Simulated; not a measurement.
## GaAs (F-43m): stress along the axis against strain, fitted and tested on a withheld row

System: GaAs (F-43m), 1 Ga and 1 As in the cell. From the study “GaAs (F-43m) under uniaxial strain along [001]”.

Method: DFT PBE, scalar-relativistic, plane waves, PAW; PAW set soft_1. Settings shared by all rows: cutoff 420 eV, 12×12×12 k-mesh, Gaussian occupations, smearing width 0.02 eV. At strain (%) 2, 3 and 4 the gap on the mesh is under 0.05 eV, where mesh and smearing no longer suit, so these members are left out. Only the zone centre was solved, so an instability at another wavevector cannot show here.

Stress is positive in compression; energies are extrapolated to zero smearing, and E0 is that at rest; members with a gap under 0.05 eV are left out; the edges not held and the atoms are relaxed in each cell; all runs use 12×12×12 k points and Gaussian smearing of 0.02 eV.

Results; the value marked ? is withheld:

| strain (%) | stress along the axis (GPa) |
| --- | --- |
| -4 | 2.805 |
| -3 | 2.144 |
| -2 | ? |
| -1 | 0.739 |
| 0 | 0.001 |
| 1 | -0.757 |

What stress along the axis should the row at strain = -2 % hold? Fit a suitable law to the other rows.

**Law.** Hooke's law makes the stress proportional to the strain at first, and higher-order elasticity bends the line, so a parabola is fitted; stress is positive in compression. In symbols, σ = c0 + c1 x + c2 x², x in %, with stress along the axis in GPa.

**Fit.** Least squares on 5 rows gives c0 = 0.0026786, c1 = -0.74888 and c2 = -0.011982.

| strain (%) | computed | fit | computed − fit |
| --- | --- | --- | --- |
| -4 | 2.805 | 2.8065 | -0.0015 |
| -3 | 2.144 | 2.1415 | 0.0025 |
| -1 | 0.739 | 0.7396 | -0.0006 |
| 0 | 0.001 | 0.0027 | -0.0017 |
| 1 | -0.757 | -0.7582 | 0.0012 |

The slope at zero strain gives a Young’s modulus of −100 c1 = 74.9 GPa along [001].

**Prediction.** At strain = -2 % the law predicts 1.4525 GPa. The computed value is 1.454 GPa, 0.0015 above the prediction (0.1 % of it). The row lies between fitted rows, so this is an interpolation. The miss is about equal to the rms residual of the fit, 0.0016.

Measured cost of this study's runs, whether or not they are used above (PBE, GaAs, 2 atoms, k-mesh 12×12×12, cutoff 420 eV), all on 4 threads of Arm Neoverse V2, shared host:

| run | runs | wall time |
| --- | --- | --- |
| cell relaxation | 7 | 3.1 to 13 s each |
| DFPT phonons | 6 | 11 to 30 s each |

[Hosts, paths, dates, database ids (printed as entryN), source tags and the programs' standing remarks are cut or masked in the printed files.]
